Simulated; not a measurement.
# V_Sr (+1) in a 56-atom cell of SrAl2S4 (Cccm), part 2 of 2

Wanted: the geometry of V_Sr at charge +1 in SrAl2S4 (Cccm), and the states that it brings. We take a cell of 56 host atoms with 1 Sr taken out.

Plane-wave PAW DFT, PBEsol; relaxation and single points of a defect supercell at fixed charge in a uniform background.

So far: The starting structure; Relaxation, PBEsol.

**3. Single point**

Level of this step: plane-wave PAW DFT, PBEsol; single point of a charged defect supercell on the structure relaxed with PBEsol.

The relaxed structure is kept and the sampling changed to a 2×2×2 shifted mesh. This run also reports how far each state near the gap is spread, and the spin density at the nuclei.

The sampling is now a 2×2×2 shifted mesh.

Input file qp1_M3.point/input.yaml:

```yaml
crystal:
  checkpoint: "../qp1_M3.relax.run"
  host: checkpoint
total_charge: 1
basis:
  ecutwfc: 420
  xc_grid: 2
hamiltonian:
  xc: pbesol
kpoints:
  mp_grid: { grid: [2, 2, 2], shift: [0.5, 0.5, 0.5] }
magnetization:
  spin_polarized: true
  initial_magnetization: 3
  spin_locking: { lock_magnetization: hard }
scf:
  occupations: { method: fermi_dirac, width: 0.01 }
  max_iter: 100
output:
  forces: true
  eigenvalues: true
  charged_corrections:
    epsilon: [5.15, 4.65, 4.64]
    static_epsilon: [9.32, 8.46, 7.92]
    defect_position: [0.875, 0.375, 0.125]
  eigenstates: { localisation: true }
  populations: true
  efg: {}
checkpoint:
  read: "../qp1_M3.relax.run"
  write: "../qp1_M3.point.run"
  compress: false
  write_wavefunctions: false
  write_every: 100000
```

The run is started by

```
$ dft run input.yaml --threads 4 --pin off --max-ram 7536MiB --backend cpu --events-out ev --progress --plain --runs-dir out
```

Numbers of over 12 decimals in the logs are rounded to 6 here.

The program printed:

```text
[...]
crystal.checkpoint: the structure is that of <dir>, a `relax` run, at its step 5: its result, under pbesol at a charge of 1 e; 55 atoms read, 0 with a starting moment; crystal.structure_sha256 for this input is
Sr: output.efg is read without spin–orbit coupling, which moves field gradients at and beside such atoms by some per cent and up to a factor of two; PAW files take it under magnetization.noncollinear and magnetization.spin_orbit
[...]
Crystal: 55 atoms, lattice volume = 1277.713 Å³
Basis set: ecut = 420 eV, 24919 PW (Γ), exchange–correlation on 200×162×160 points (8 copies of the dense FFT grid, shifted against one another)
Bands: 211, of which v1, the nominal top of the filled ones, is band 155 counted from 1 (154 counted from 0)
Symmetry: 1 space group operations
[...]
k-points: 4 of 8 (time reversal used)
[...]
Stability of the state it starts from, as read at its close in the collinear treatment: not read negative (Ritz values of 1 − χ₀K, real part plus size of imaginary part, from 0.92 to 1.0, by its mixing steps under no symmetry); [...]
Starting moments: Σ|m| = 3 μB on 55 of 55 sites; this step starts from the density that it was given
[...]
iter 1 solved again at ethr=1.02e-5 eV; its pass at ethr=3.10e-3 eV (dr2=3.16e-2 eV) is discarded
[...]
SCF iter  12: F=-61233.428624 eV  HF=-61233.428624 eV  |F-HF|=3.06e-10  |Δ(HF+E_count)|=   7.90e-9  Δρ=2.58e-7 (↑1.07e-7 ↓2.58e-7)  dr2=4.39e-9  dr2_m=1.59e-10  M=3.000 μB ∫|m|=3.129 μB  ethr=8.63e-12  ⟨swp⟩=3.1  Hψ=3504  notcnv=0
SCF 1 converged in 12 iterations: F = -61233.428624 eV  dr2 = 4.39e-9
[...]
SCF converged after 12 iterations
[...]
Magnetization: 3.0000 μB (156.0000 up, 153.0000 down)
Absolute magnetization: 3.1265 μB (∫|ρ↑−ρ↓|, with the PAW one-centre terms)
[...]
Per-site moments (μB) at R_I (Å): [(0.00479832, 1.261506), (0.0012828, 1.269703), (0.00488029, 1.265834), [... 52 left out ...]
Free energy (F): -61233.428624 eV
[...]
Internal energy: -61233.425566 eV  (E = F + TS)
E sigma→0 (E₀):  -61233.427095 eV
Entropy (-TS):   -0.003058 eV (-0.056 meV/atom)
Fermi energy:    3.946249 (↑ 6.040131, ↓ 3.927019) eV
[...]
--- Forces (eV/Å), atoms counted from 1 ---
  atom   1  Sr    -0.00238676     0.02008603    -0.02019859
  atom   2  Sr     0.00194235    -0.00626395     0.00213035
  [... 11 atoms left out ...]
  atom  14  Al     0.08495684     0.02246282    -0.04710208
  [... 4 atoms left out ...]
  atom  19  Al     0.06657535    -0.06016352     0.00727057
  [... 6 atoms left out ...]
  atom  26  S      0.00200147     0.05557045    -0.01415531
  [... 3 atoms left out ...]
  atom  30  S     -0.00732149    -0.04858182     0.04924786
  [... 3 atoms left out ...]
  atom  34  S      0.03950350     0.05627359    -0.05186194
  [... 2 atoms left out ...]
  atom  37  S     -0.02231508    -0.02656844     0.02385243
  [... 4 atoms left out ...]
  atom  42  S      0.02670504     0.02523313    -0.00040437
  atom  43  S      0.01564635     0.04863805    -0.03792615
  atom  44  S      0.01566510    -0.05477608     0.03721405
  [... 1 atom left out ...]
  atom  46  S     -0.01609610    -0.01821076     0.04114618
  [... 9 atoms left out ...]
  max |Σ_I F_I| component: 2.13e-5 eV/Å
--- PAW observables at the nuclei: V_zz in 10²¹ V/m², potentials from the cell's mean, atoms counted from 1 ---
  [... 26 lines on atoms farther from the defect left out ...]
  atom  14  Al V_zz =    -1.280071   η = 0.2564   by run symmetry: allowed
            electrostatic potential = -1226.106719 V   contact ρ = 10041.455628 e/Å³   contact ρ_s (e/Å³): all electrons -0.090478, valence -0.090013
  [... 8 lines on atoms farther from the defect left out ...]
  atom  19  Al V_zz =    -1.262227   η = 0.3005   by run symmetry: allowed
[...]
atom  26  S  V_zz =    -2.188595   η = 0.6405   by run symmetry: allowed
[...]
atom  30  S  V_zz =    -2.544758   η = 0.3736   by run symmetry: allowed
[...]
atom  34  S  V_zz =    -2.718240   η = 0.3387   by run symmetry: allowed
[...]
atom  37  S  V_zz =    -2.138039   η = 0.5559   by run symmetry: allowed
[...]
atom  42  S  V_zz =    -2.112750   η = 0.6500   by run symmetry: allowed
[...]
atom  43  S  V_zz =    -2.073530   η = 0.2793   by run symmetry: allowed
[...]
atom  44  S  V_zz =    -2.339232   η = 0.4513   by run symmetry: allowed
[...]
atom  46  S  V_zz =    -1.865361   η = 0.3511   by run symmetry: allowed
[...]
F Makov-Payne    = n/a  (the rows are of the electrons' constant alone; dft place-levels tells what screens the charge)
[...]
--- Band table (eV; the first three rows and the last of 8) ---
[...]
[... further k-points left out ...]
--- Löwdin populations: 55 sites ---
  site symbol       q [e]    m [muB]
     0     Sr      8.3232    -0.0004
     1     Sr      8.3151    -0.0002
  [... 11 atoms left out ...]
    13     Al      2.4103    -0.0101
  [... 4 atoms left out ...]
    18     Al      2.4112    -0.0099
  [... 6 atoms left out ...]
    25      S      6.3935     0.1987
  [... 3 atoms left out ...]
    29      S      6.3941     0.2032
  [... 3 atoms left out ...]
    33      S      6.3943     0.2073
  [... 2 atoms left out ...]
    36      S      6.3887     0.2107
  [... 4 atoms left out ...]
    41      S      6.3934     0.1933
    42      S      6.3909     0.2067
    43      S      6.3921     0.2009
  [... 1 atom left out ...]
    45      S      6.3884     0.2048
  [... 9 atoms left out ...]
  spilling = 0.012182 (of n_electrons = 309.000000)
```

Wall time 3.1 min (4 threads of Arm Neoverse V1, shared host); peak memory 5.4 GiB.

Under PBEsol at a 2×2×2 shifted mesh the largest force component on this structure is 0.10 eV/Å.

States next to the filling edge at the first k-point, on the run's own zero (eigenstates.tsv). The participation number counts the atoms that a state is spread over, of 55; bands count from 0.

| spin | band | energy (eV) | occupation | participation | largest share on | share |
| --- | --- | --- | --- | --- | --- | --- |
| down | 146 | 3.608 | 1.00 | 27.5 | S44 | 0.09 |
| down | 147 | 3.645 | 1.00 | 29.8 | S26 | 0.06 |
| down | 148 | 3.698 | 1.00 | 27.3 | S42 | 0.07 |
| down | 149 | 3.735 | 1.00 | 19.1 | S42 | 0.11 |
| down | 150 | 3.780 | 1.00 | 17.4 | S30 | 0.12 |
| down | 151 | 3.910 | 0.84 | 33.1 | S26 | 0.08 |
| down | 152 | 3.955 | 0.06 | 34.7 | S42 | 0.06 |
| down | 153 | 4.022 | 0.00 | 33.4 | S30 | 0.06 |
| down | 154 | 4.076 | 0.00 | 21.2 | S37 | 0.12 |
| down | 155 | 4.100 | 0.00 | 22.6 | S42 | 0.09 |
| down | 156 | 8.131 | 0.00 | 35.8 | Sr5 | 0.07 |
| up | 150 | 3.617 | 1.00 | 26.7 | S37 | 0.09 |
| up | 151 | 3.810 | 1.00 | 36.4 | S26 | 0.05 |
| up | 152 | 3.852 | 1.00 | 36.9 | S42 | 0.05 |
| up | 153 | 3.900 | 1.00 | 30.0 | S46 | 0.06 |
| up | 154 | 3.919 | 1.00 | 23.8 | S43 | 0.11 |
| up | 155 | 3.935 | 1.00 | 28.9 | S42 | 0.08 |
| up | 156 | 8.114 | 0.00 | 36.0 | Sr5 | 0.07 |
| up | 157 | 8.191 | 0.00 | 35.7 | Sr4 | 0.07 |
| up | 158 | 8.225 | 0.00 | 39.9 | Al17 | 0.05 |
| up | 159 | 8.293 | 0.00 | 51.1 | Sr6 | 0.04 |
| up | 160 | 8.322 | 0.00 | 49.7 | Al14 | 0.03 |

Löwdin populations of the atoms near the centre, and their excess over far atoms of the same element, which can also hold differences between inequivalent host sites (the log counts sites from 0):

| atom | distance from the centre (Å) | electrons | excess |
| --- | --- | --- | --- |
| S37 | 3.07 | 6.389 | -0.147 |
| S26 | 3.08 | 6.394 | -0.143 |
| S34 | 3.10 | 6.394 | -0.142 |
| S30 | 3.11 | 6.394 | -0.142 |
| S42 | 3.11 | 6.393 | -0.143 |
| S46 | 3.12 | 6.388 | -0.148 |
| S44 | 3.15 | 6.392 | -0.144 |
| S43 | 3.15 | 6.391 | -0.145 |

The largest moments in the atoms' spheres: S37 0.12, S43 0.12, S34 0.12, S46 0.12, S44 0.11, S30 0.11 μB.

Contact couplings A = (2/3) μ0 ge μB gN μN ρs / (2S h), for each element's most abundant magnetic isotope:

| atom | isotope | distance from the centre (Å) | contact spin density (e/Å³) | A (MHz) |
| --- | --- | --- | --- | --- |
| Al20 | 27Al | 3.66 | -0.0931 | -5.4 |
| Al19 | 27Al | 3.65 | -0.0928 | -5.3 |
| Al14 | 27Al | 3.64 | -0.0905 | -5.2 |
| Al10 | 27Al | 3.66 | -0.0887 | -5.1 |
| Al17 | 27Al | 4.66 | -0.0699 | -4.0 |
| Al11 | 27Al | 4.65 | -0.0688 | -4.0 |
| Al15 | 27Al | 4.66 | -0.0684 | -3.9 |
| Al22 | 27Al | 4.64 | -0.0682 | -3.9 |
| Al18 | 27Al | 4.64 | -0.0673 | -3.9 |
| Al21 | 27Al | 4.63 | -0.0660 | -3.8 |

From the caveats of place-levels on the PBEsol run of this state at a 2×2×2 shifted mesh, each cut to its opening words:

- charge +1 (3 μB): it parts from the run at its places by a charge that spreads by about 2.7 Å along one vector (1.6 Å or more is wide), by its potential at epsilon [5.15, 4.65, [...]
- charge +1 (3 μB): its alignment with the host at atomic sites is doubtful: the mean over the far sites moves by +0.0780 eV from their farther parts to their nearer, more than [...]
- charge +1 (3 μB): the host's ions (past the first shell or, of a walk that freed a part, those that it held) aren't shown at rest: they stand up to 0.125 Å off their sites, 2.20 [...]
- charge +1 (3 μB): its moments are held at its close (magnetization.spin_locking), by a field of 0.019 eV a Bohr magneton, and its energy and levels are of the state that this [...]

**4. Results**

| Item | Value |
| --- | --- |
| charge | +1 |
| total moment | 3.00 μB, locked in the input |
| energy over the lowest state of this charge, uncorrected | 0.02 eV |
| energy gained in the first finished relaxation of this state as set up | 0.69 eV, from the randomly displaced start |
| largest displacement from the ideal sites | 0.13 Å |
| atoms nearest to the centre | S 3.07, S 3.08, S 3.10, S 3.11, S 3.11, S 3.12, S 3.15, S 3.15 Å |
| states at the filling edge | filled in part |
| largest moment in an atom's sphere | 0.12 μB on S37; 7 others come within a tenth of that |

What this shows: At charge +1 the cell relaxes by 0.69 eV from its start (a figure that depends in part on that start) in its first finished relaxation; after the last one (PBEsol) atoms stand up to 0.13 Å from the ideal sites. place-levels (PBEsol) holds charge +1 at 1 μB (lowest) and 3 μB (0.04 eV over the lowest), and puts (+1/0) at 0.00 eV (with band filling) above the valence top, with a gap of 3.80 eV. Another run of this charge, with another spin or start, lies 0.02 eV lower under PBEsol at a 2×2×2 shifted mesh, a margin that sampling or further relaxation can turn. The energy fell by 0.692 eV from the randomly displaced start; against the sites as typed, Al14 ends farthest off, by 0.13 Å, once the mean shift is taken out. Under PBEsol at a 2×2×2 shifted mesh, some levels at the filling edge are filled in part, under a smearing of 0.01 eV. Under PBEsol the spin or a carrier reads as spread out; as far as it is, those hyperfine couplings shrink as the cell grows and aren't those of a centre alone. What this leaves open: PBEsol makes the gap too small and tends to spread out bound carriers.

[Logs are printed without paths, hosts, clocks, repeated set-up lines and the standing remarks that a program may print on its own settings, such as how far it seeks lower states.]

[Hosts, paths, dates, database ids (printed as entryN), source tags and the programs' standing remarks are cut or masked in the printed files.]

[A defect's name tells the site on which it was built; relaxed atoms can leave that site.]

[For some hosts the program warned that the k-mesh of the response run may be too coarse for force constants and the static dielectric constant; such warnings are not shown here.]
